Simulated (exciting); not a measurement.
RbAlF4, space group P4/mmm, F K edge of atom 3, with 1 Al at 1.75 Å (terminal, site symmetry 4mm); the tensor is averaged over the atoms equivalent by symmetry. Method: exciting, all-electron LAPW+lo, LDA, exchange and screened direct term (singlet BSE), 4×4×2 shifted k points, 35 conduction bands, |G+q| up to 3 bohr⁻¹, full RPA screening with nempty = 62, Lorentzian half width 0.45 eV.

```xyz
6
Lattice="3.6586 0.0000 0.0000 0.0000 3.6586 0.0000 0.0000 0.0000 6.3061" Properties=species:S:1:pos:R:3 pbc="T T T"
Rb    1.8293    1.8293    3.1530
Al    0.0000    0.0000    0.0000
F     0.0000    0.0000    4.5593
F     0.0000    0.0000    1.7468
F     0.0000    1.8293    0.0000
F     1.8293    0.0000    0.0000
```

Energy from the Kohn–Sham onset, core level to the lowest empty state found on the meshes used; scaled to the maximum of the polarisation mean:

```
E (eV)  curve 1  curve 2
  -4.5     0.02     0.02
  -4.0     0.03     0.03
  -3.5     0.04     0.04
  -3.0     0.05     0.05
  -2.5     0.07     0.07
  -2.0     0.12     0.11
  -1.5     0.19     0.20
  -1.0     0.37     0.47
  -0.5     0.59     1.10
   0.0     0.90     0.95
   0.5     1.02     0.68
   1.0     0.66     0.68
   1.5     0.77     0.62
   2.0     1.01     0.48
   2.5     0.85     0.43
   3.0     0.64     0.46
   3.5     0.40     0.39
   4.0     0.38     0.28
   4.5     0.39     0.26
   5.0     0.34     0.25
   5.5     0.36     0.24
   6.0     0.48     0.33
   6.5     0.52     0.36
   7.0     0.32     0.35
   7.5     0.20     0.32
   8.0     0.20     0.28
   8.5     0.22     0.26
   9.0     0.20     0.19
   9.5     0.21     0.17
  10.0     0.22     0.17
  10.5     0.22     0.15
  11.0     0.21     0.13
  11.5     0.17     0.12
  12.0     0.15     0.11
  12.5     0.14     0.11
  13.0     0.16     0.11
  13.5     0.19     0.15
  14.0     0.14     0.20
  14.5     0.12     0.23
  15.0     0.11     0.22
  15.5     0.09     0.15
  16.0     0.07     0.13
  16.5     0.07     0.11
  17.0     0.09     0.10
  17.5     0.10     0.10
  18.0     0.10     0.10
  18.5     0.11     0.12
  19.0     0.13     0.17
  19.5     0.11     0.22
  20.0     0.12     0.22
  20.5     0.11     0.17
```

Q: The curves are the diagonal elements of Im ε for ε ∥ c and ⊥ c. Which is which?

Curve 1: ε ∥ c, maxima 0.3 eV (1.09), 2.0 eV (1.01) and 6.3 eV (0.57); 4 lower ones aren't listed. Curve 2: ε ⊥ c, maxima -0.4 eV (1.17), 1.1 eV (0.68) and 3.0 eV (0.46); 3 lower ones aren't listed. A K edge probes the empty p states along ε, which follow the bonds' lengths and directions.

Wall times of the underlying runs (exciting, LDA, LAPW, RbAlF4, 6 atoms), all on 2 MPI ranks of Intel Xeon at 2.50GHz (Skylake/Cascade Lake), shared host:

| run | k-mesh | empty bands | wall time |
| --- | --- | --- | --- |
| SCF | 4×4×3 | – | 13 min |
| core-level BSE, from stored matrix elements | 4×4×2 | 35 | 38 min |

Each time is that of one step. Some steps read the files of earlier runs, which need not all be listed here.

[Banner, clock and machine lines of the logs are left out without a mark of their own.]

[Logs are printed without paths, hosts, clocks, repeated set-up lines and the standing remarks that a program may print on its own settings, such as how far it seeks lower states.]

[Hosts, paths, dates, database ids (printed as entryN), source tags and the programs' standing remarks are cut or masked in the printed files.]
